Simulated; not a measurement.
# The antisite Si_Ga in LiGaSi2O6 (C2/c) at charge +1, part 2 of 2

Aim: the structure, spin and electronic states of Si_Ga in LiGaSi2O6 (C2/c) with charge +1. The model is a cell of 80 host atoms with 1 Ga taken out and 1 Si put in.

Plane-wave PAW DFT, PBEsol; relaxation and single points of a defect supercell at fixed charge in a uniform background.

So far: Starting point; Relaxing the atoms, PBEsol.

## 3. Single point

Level of this step: plane-wave PAW DFT, PBEsol; single point of a charged defect supercell on the structure relaxed with PBEsol; PAW set soft_1.

Defect states can disperse in a cell of this size, so the energy is taken again at a 2×2×2 shifted mesh, on the relaxed structure. This run also reports how far each state near the gap is spread.

The sampling is now a 2×2×2 shifted mesh.

qp1.point/input.yaml reads:

```yaml
crystal:
  checkpoint: "../qp1.relax.run"
  host: checkpoint
total_charge: 1
basis:
  ecutwfc: 420
  xc_grid: 2
hamiltonian:
  xc: pbesol
  pseudopotentials: { kind: paw, paw: { folder: soft_1 }, xc_functional: pbe }
kpoints:
  mp_grid: { grid: [2, 2, 2], shift: [0.5, 0.5, 0.5] }
scf:
  occupations: { method: fermi_dirac, width: 0.01 }
  max_iter: 60
output:
  forces: true
  eigenvalues: true
  charged_corrections:
    epsilon: [3.13, 3.12, 3.16]
    static_epsilon: [[8.12, 0.0, 0.84], [0.0, 10.46, 0.0], [0.84, 0.0, 10.0]]
    defect_position: [0.667248, 0.56766, 0.432614]
  eigenstates: { localisation: true }
  populations: true
  band_densities: [{ bands: [v1, v1] }, { bands: [c1, c1] }]
  write_density: true
  write_potential: true
  volumetric_format: npy
checkpoint:
  read: "../qp1.relax.run"
  write: "../qp1.point.run"
  compress: false
  write_wavefunctions: false
  write_every: 100000
```

Launch:

```sh
> dft run input.yaml --threads 4 --pin off --max-ram 7536MiB --backend cpu --events-out ev --progress --plain --runs-dir out
```

Numbers of over 12 decimals in the logs are rounded to 6 here.

What it wrote:

```text
[...]
crystal.checkpoint: the structure is that of <dir>, a `relax` run, at its step 8: its result, under pbesol at a charge of 1 e; 80 atoms read, 0 with a starting moment; crystal.structure_sha256 for this input is
[...]
Crystal: 80 atoms, lattice volume = 817.488 Å³
Basis set: ecut = 420 eV, 15987 PW (Γ), exchange–correlation on 144×128×180 points (8 copies of the dense FFT grid, shifted against one another)
Bands: 315, of which v1, the nominal top of the filled ones, is band 235 counted from 1 (234 counted from 0)
Symmetry: 1 space group operations
[...]
k-points: 4 of 8 (time reversal used)
[...]
Stability of the state it starts from, as read at its close in the unpolarized treatment: not read negative (Ritz values of 1 − χ₀K, real part plus size of imaginary part, from 1.1 to 1.4, by its mixing steps under no symmetry)
[...]
iter 1 solved again at ethr=3.08e-7 eV; its pass at ethr=3.10e-3 eV (dr2=1.45e-3 eV) is discarded
[...]
SCF iter   5: F=-65402.861663 eV  HF=-65402.861663 eV  |F-HF|=1.63e-8  |Δ(HF+E_count)|=   1.59e-7  Δρ=3.42e-6  dr2=7.67e-8  ethr=2.13e-11  ⟨swp⟩=11.0  Hψ=7984  notcnv=0
SCF 1 converged in 5 iterations: F = -65402.861663 eV  dr2 = 7.67e-8
[...]
SCF converged after 5 iterations
Free energy (F): -65402.861663 eV
[...]
Internal energy: -65402.861663 eV  (E = F + TS)
E sigma→0 (E₀):  -65402.861663 eV
Fermi energy:    7.611349 eV
[...]
--- Forces (eV/Å), atoms counted from 1 ---
  atom   1  Li     0.00247438     0.00135635    -0.00108697
  atom   2  Li     0.00271726     0.00237107     0.00682599
  [... 1 atom left out ...]
  atom   4  Li    -0.00040109    -0.00048717     0.00124529
  [... 2 atoms left out ...]
  atom   7  Li    -0.00269694    -0.00181650     0.00059523
  [... 7 atoms left out ...]
  atom  15  Si     0.00164424     0.00885114     0.00181606
  [... 19 atoms left out ...]
  atom  35  O      0.00019929    -0.00219050    -0.00777259
  [... 4 atoms left out ...]
  atom  40  O      0.00147623    -0.00155908     0.00359453
  [... 2 atoms left out ...]
  atom  43  O     -0.00908759     0.00371411     0.01800484
  [... 1 atom left out ...]
  atom  45  O     -0.00499618     0.00541849     0.00386688
  [... 14 atoms left out ...]
  atom  60  O      0.00294608     0.00535474    -0.00129917
  [... 2 atoms left out ...]
  atom  63  O      0.01149824    -0.00552315    -0.01323076
  [... 17 atoms left out ...]
  max |Σ_I F_I| component: 2.34e-5 eV/Å
--- Charged-cell corrections in eV (Makov–Payne, q = +1.000 e, ε = [3.130, 3.120, 3.160] of the electrons, [[8.120, 0.000, 0.840], [0.000, 10.460, 0.000], [0.840, 0.000, 10.000]] with the ions) ---
[...]
F Makov-Payne    = n/a  (the rows are of the electrons' constant alone; dft place-levels tells what screens the charge)
[...]
--- Band table (eV) ---
[...]
[... further k-points left out ...]
--- Löwdin populations: 80 sites ---
  site symbol       q [e]
     0     Li      2.1812
     1     Li      2.1739
  [... 1 atom left out ...]
     3     Li      2.1805
  [... 2 atoms left out ...]
     6     Li      2.1789
  [... 7 atoms left out ...]
    14     Si      2.4544
  [... 19 atoms left out ...]
    34      O      6.7132
  [... 4 atoms left out ...]
    39      O      6.7122
  [... 2 atoms left out ...]
    42      O      6.7123
  [... 1 atom left out ...]
    44      O      6.7127
  [... 14 atoms left out ...]
    59      O      6.7582
  [... 2 atoms left out ...]
    62      O      6.7598
  [... 17 atoms left out ...]
  spilling = 0.009303 (of n_electrons = 470.000000)
--- Band densities, each state counted as filled ---
  window                                       electrons  max residual (eV)  cut levels
  bands: [v1, v1]                               2.000000             1.6e-9           0
  bands: [c1, c1]                               2.000000             1.7e-4           0
```

Run time: 82 s. Hardware: 4 threads of Arm Neoverse V1, shared host; peak memory 4.7 GiB.

Reading the cycles: dr2 is the Hartree energy of the density residual (eV), the measure of convergence; HF is the Harris–Foulkes estimate of the energy, which meets the free energy F at convergence.

Under PBEsol at a 2×2×2 shifted mesh the largest force component on this structure is 0.02 eV/Å.

States next to the filling edge at the first k-point, on the run's own zero (eigenstates.tsv). The participation number counts the atoms that a state is spread over, of 80; bands count from 0.

```csv
spin,band,energy (eV),occupation,participation,largest share on,share
both,229,4.983,2.00,30.3,O49,0.07
both,230,5.017,2.00,22.4,O62,0.13
both,231,5.021,2.00,20.5,O62,0.12
both,232,5.069,2.00,22.8,O53,0.11
both,233,5.080,2.00,26.9,O58,0.08
both,234,5.149,2.00,17.0,O53,0.15
both,235,10.013,0.00,58.8,Ga11,0.04
both,236,11.189,0.00,18.6,Ga11,0.14
both,237,11.331,0.00,31.1,Ga12,0.08
both,238,11.375,0.00,29.0,Ga9,0.09
both,239,11.722,0.00,30.7,Ga14,0.10
```

Under PBEsol at the first k-point of a 2×2×2 shifted mesh, the highest filled state is spread over 17 of 80 atoms, and the lowest empty one, 4.86 eV above it, is spread over 59 of 80 atoms.

Valence electrons by atom (Löwdin), nearest atoms first, with the excess over far atoms of the same element, which can also hold differences between inequivalent host sites (the log counts sites from 0):

```csv
atom,distance from the centre (Å),electrons,excess
Si15,0.03,2.454,0.076
O60,1.73,6.758,0.012
O63,1.76,6.760,0.014
O40,1.81,6.712,-0.034
O35,1.84,6.713,-0.033
O45,1.93,6.713,-0.033
O43,1.95,6.712,-0.034
Li4,3.02,2.180,0.006
```

Smooth density of the highest filled band in the ab plane at fractional z = 0.433, through the centre, with atoms of Ga and Si and O within 0.45 Å of it.

Values in units of 1e-2 Å⁻³, 13 rows by 16 columns, each cell a mean:
```
0.0 0.0 0.0 0.0 0.7 2.2 0.2 0.0 0.2 0.8 0.2 0.0 0.4 2.6 0.6 0.0
0.0 0.0 0.0 0.0 0.2 0.4 0.1 0.0 0.1 0.3 0.2 0.0 0.2 0.8 0.4 0.0
0.0 0.0 0.0 0.0 0.0 0.0 0.0 0.0 0.0 0.0 0.0 0.0 0.0 0.0 0.0 0.0
0.0 0.0 0.0 0.0 0.0 0.0 0.0 0.1 0.1 0.0 0.0 0.0 0.0 0.0 0.0 0.0
0.0 0.0 0.0 0.0 0.0 0.0 0.0 0.2 0.1 0.0 0.0 0.0 0.0 0.0 0.0 0.0
0.0 0.0 0.0 0.0 0.0 0.0 0.0 0.0 0.0 0.0 0.0 0.0 0.0 0.0 0.0 0.0
0.2 0.9 0.2 0.0 0.6 1.2 0.1 0.0 0.0 0.0 0.0 0.0 0.2 0.4 0.0 0.0
0.2 1.3 0.3 0.0 0.5 1.3 0.2 0.0 0.0 0.0 0.0 0.0 0.1 0.3 0.0 0.0
0.0 0.0 0.0 0.0 0.0 0.0 0.0 0.0 0.0 0.0 0.0 0.0 0.0 0.0 0.0 0.0
0.3 0.0 0.0 0.0 0.0 0.0 0.0 0.0 0.2 0.1 0.3 0.0 0.0 0.0 0.1 0.2
1.5 0.1 0.0 0.1 0.1 0.0 0.0 0.0 0.1 0.1 0.3 0.0 0.1 0.0 0.3 2.4
0.1 0.0 0.3 0.3 0.1 0.0 0.0 0.0 0.0 0.0 0.0 0.0 0.0 0.0 0.1 0.1
0.0 0.0 0.2 0.2 0.1 0.3 0.1 0.0 0.0 0.0 0.0 0.0 0.1 0.3 0.1 0.0
```
Columns run along a (10.1 Å), rows up along b (9.2 Å). Atoms in or near the plane, at fractional coordinates: Ga at (0.18, 0.08), Si at (0.67, 0.57), Si at (0.44, 0.82), Si at (0.93, 0.33), O at (0.48, 0.66), O at (0.97, 0.18), O at (0.35, 0.46), O at (0.87, 0.98), O at (0.83, 0.47), O at (0.09, 0.48), O at (0.59, 0.92).

Smooth density of the lowest empty band in the ab plane at fractional z = 0.433, through the centre, with atoms of Ga and Si and O within 0.45 Å of it.

Ten even steps from '_' (-4.33 × 1e-2 Å⁻³) to '@' (4.75 × 1e-2 Å⁻³), each cell a mean:
```
======++++**++==++**++==========++==========++****++====
========++++++==++**++========++**++========++**##++====
==========++======++====++++==++**++==========++++======
======================++++++++==========++++============
====================++++++++++==========++++++==========
==================++++++++==============++++++==========
==================++====++++++====++++++================
==================++====++##**==++++++++++==============
==================++++==++##**++++++++++++++============
==================++++++==++++==++++++++++++============
======================++========++++++++++==============
================++++++==========++++++++++==++==========
================**@@%%++==========++++++==++****++======
==++++==========**@@@@++============++++==++****++======
============++====++++======================++++========
==========++++++==================================++++++
==========++++++================================++++++++
========++++====================================++++====
++====++++++++======================================++++
##++++++++++++++====================================++%%
**==++******++++++==================================++##
==++++**--::++++++======================================
==++++**--__++++++======================================
==++++********++========================================
```
Columns run along a (10.1 Å), rows up along b (9.2 Å). Atoms in or near the plane, at fractional coordinates: Ga at (0.18, 0.08), Si at (0.67, 0.57), Si at (0.44, 0.82), Si at (0.93, 0.33), O at (0.48, 0.66), O at (0.97, 0.18), O at (0.35, 0.46), O at (0.87, 0.98), O at (0.83, 0.47), O at (0.09, 0.48), O at (0.59, 0.92).

Electrostatic potential energy in the ab plane at fractional z = 0.433, through the centre, with atoms of Ga and Si and O within 0.45 Å of it. With pseudopotentials it is smooth inside the atoms' cores, unlike the true potential.

Ten even steps from '_' (-30 eV) to '@' (12 eV), each cell a mean:
```
@@@@@@%%##**##%%++::--##%%%%%%==__..**%%%%%%**....++@@@@
@@@@@@@@%%%%@@@@++....==--==++..____::####%%**..__==@@@@
@@@@@@@@@@@@@@@@%%**++::____::--____==##**##%%**++%%@@@@
@@%%%%%%%%@@@@@@@@@@##::____..****##%%######%%@@@@@@@@@@
%%##****##%%@@@@@@@@%%++::..--##%%@@@@%%%%%%@@@@@@@@@@@@
%%##++==++##@@@@@@@@@@%%**++**%%@@@@@@@@@@@@@@@@@@@@@@@@
@@%%**++**%%@@@@@@@@@@%%==....++@@@@%%@@@@@@@@@@@@@@@@@@
@@%%%%####%%@@@@@@@@@@@@--____::%%##**##%%@@@@@@@@@@@@@@
@@@@@@@@@@@@@@@@@@@@@@@@**..__--##--....++%%@@@@@@@@@@@@
@@@@@@@@@@@@@@@@@@@@@@@@@@##**##++__::::..**%%@@@@@@@@@@
@@@@@@@@@@@@@@@@@@@@@@@@@@@@@@%%++__====__++%%@@@@@@@@@@
@@%%%%@@@@@@@@@@##++**%%@@@@@@@@##--____::++--==%%@@@@@@
##--::**@@@@@@%%::____**@@@@@@@@%%##**++**--____--######
==....==%%%%%%##::____++@@@@@@@@@@%%%%%%%%++____::==::::
::====##%%%%##%%##====%%@@@@@@@@@@@@@@@@@@@@**====..____
..**%%@@@@%%%%%%@@@@@@@@@@@@@@%%%%%%%%@@@@@@@@%%**..____
==##@@@@@@@@%%@@@@@@@@@@@@@@@@%%##**##%%@@@@@@@@%%++::..
**%%@@@@@@@@@@@@@@@@@@@@@@@@@@##++++**%%@@@@@@@@@@##++--
..##@@@@@@@@@@@@@@@@@@@@@@@@@@%%**++##%%@@@@@@@@@@##..__
__++%%######%%@@@@@@@@@@@@@@@@%%####%%@@@@@@@@@@@@##..__
::####**%%%%####@@@@@@@@@@@@@@@@@@@@@@@@@@@@@@@@@@%%==..
%%%%##%%@@@@@@**%%@@@@@@@@@@@@@@@@@@@@@@@@@@@@@@@@%%%%%%
@@@@##%%@@@@@@##%%@@@@@@@@@@@@@@@@@@@@@@@@@@@@@@%%%%%%@@
@@@@%%**%%@@%%**%%##%%@@@@@@@@@@##%%@@@@@@@@@@####%%%%@@
```
Columns run along a (10.1 Å; values clipped at the 3rd and 97th percentile), rows up along b (9.2 Å). Atoms in or near the plane, at fractional coordinates: Ga at (0.18, 0.08), Si at (0.67, 0.57), Si at (0.44, 0.82), Si at (0.93, 0.33), O at (0.48, 0.66), O at (0.97, 0.18), O at (0.35, 0.46), O at (0.87, 0.98), O at (0.83, 0.47), O at (0.09, 0.48), O at (0.59, 0.92).

From the caveats of place-levels on the PBEsol run of this state at a 2×2×2 shifted mesh, each cut to its opening words:

- charge +1: it parts from the run at its places by a charge that spreads by about 3.3 Å along one vector (1.2 Å or more is wide), by its potential at epsilon [3.13, 3.12, [...]
- charge +1: its displacements don't fall off away from the defect: farther atoms stand 0.03 Å off the host's places

## 4. Summary of results

```
charge                                                                 : +1
total moment                                                           : none, the run has no spin polarisation
energy gained in the first finished relaxation of this state as set up : 3.55 eV, from the randomly displaced start
largest displacement from the ideal sites                              : 0.21 Å
neighbours of Si15                                                     : O 1.74, O 1.74, O 1.82, O 1.83, O 1.93, O 1.95 Å
move of Si15 off its site                                              : 0.03 Å
highest filled state at the first k-point                              : spread over 17 of 80 atoms
lowest empty state at the first k-point                                : 4.86 eV above it, spread over 59 of 80 atoms
```

**Reading.** At charge +1 the cell relaxes by 3.55 eV from its start (a figure that depends in part on that start) in its first finished relaxation; after the last one (PBEsol) atoms stand up to 0.21 Å from the ideal sites; at the first k-point the highest filled state is spread over 17 of 80 atoms and the lowest empty one lies 4.86 eV above it. place-levels (PBEsol) holds charge +1 at 0 μB, and puts (+1/0) at 4.54 eV (with band filling) above the valence top, with a gap of 4.49 eV. The energy fell by 3.551 eV from the randomly displaced start; against the sites as typed, O60 ends farthest off, by 0.21 Å, once the mean shift is taken out. Against a neutral run at the same places, place-levels reads the difference in charge as wide (3.33 Å where it is widest against the cell, wide from 1.21 Å); the carrier so read can be that of either run. Limits: PBEsol makes the gap too small and tends to spread out bound carriers.

[Logs are printed without paths, hosts, clocks, repeated set-up lines and the standing remarks that a program may print on its own settings, such as how far it seeks lower states.]

[Hosts, paths, dates, database ids (printed as entryN), source tags and the programs' standing remarks are cut or masked in the printed files.]

[A defect's name tells the site on which it was built; relaxed atoms can leave that site.]

[For some hosts the program warned that the k-mesh of the response run may be too coarse for force constants and the static dielectric constant; such warnings are not shown here.]
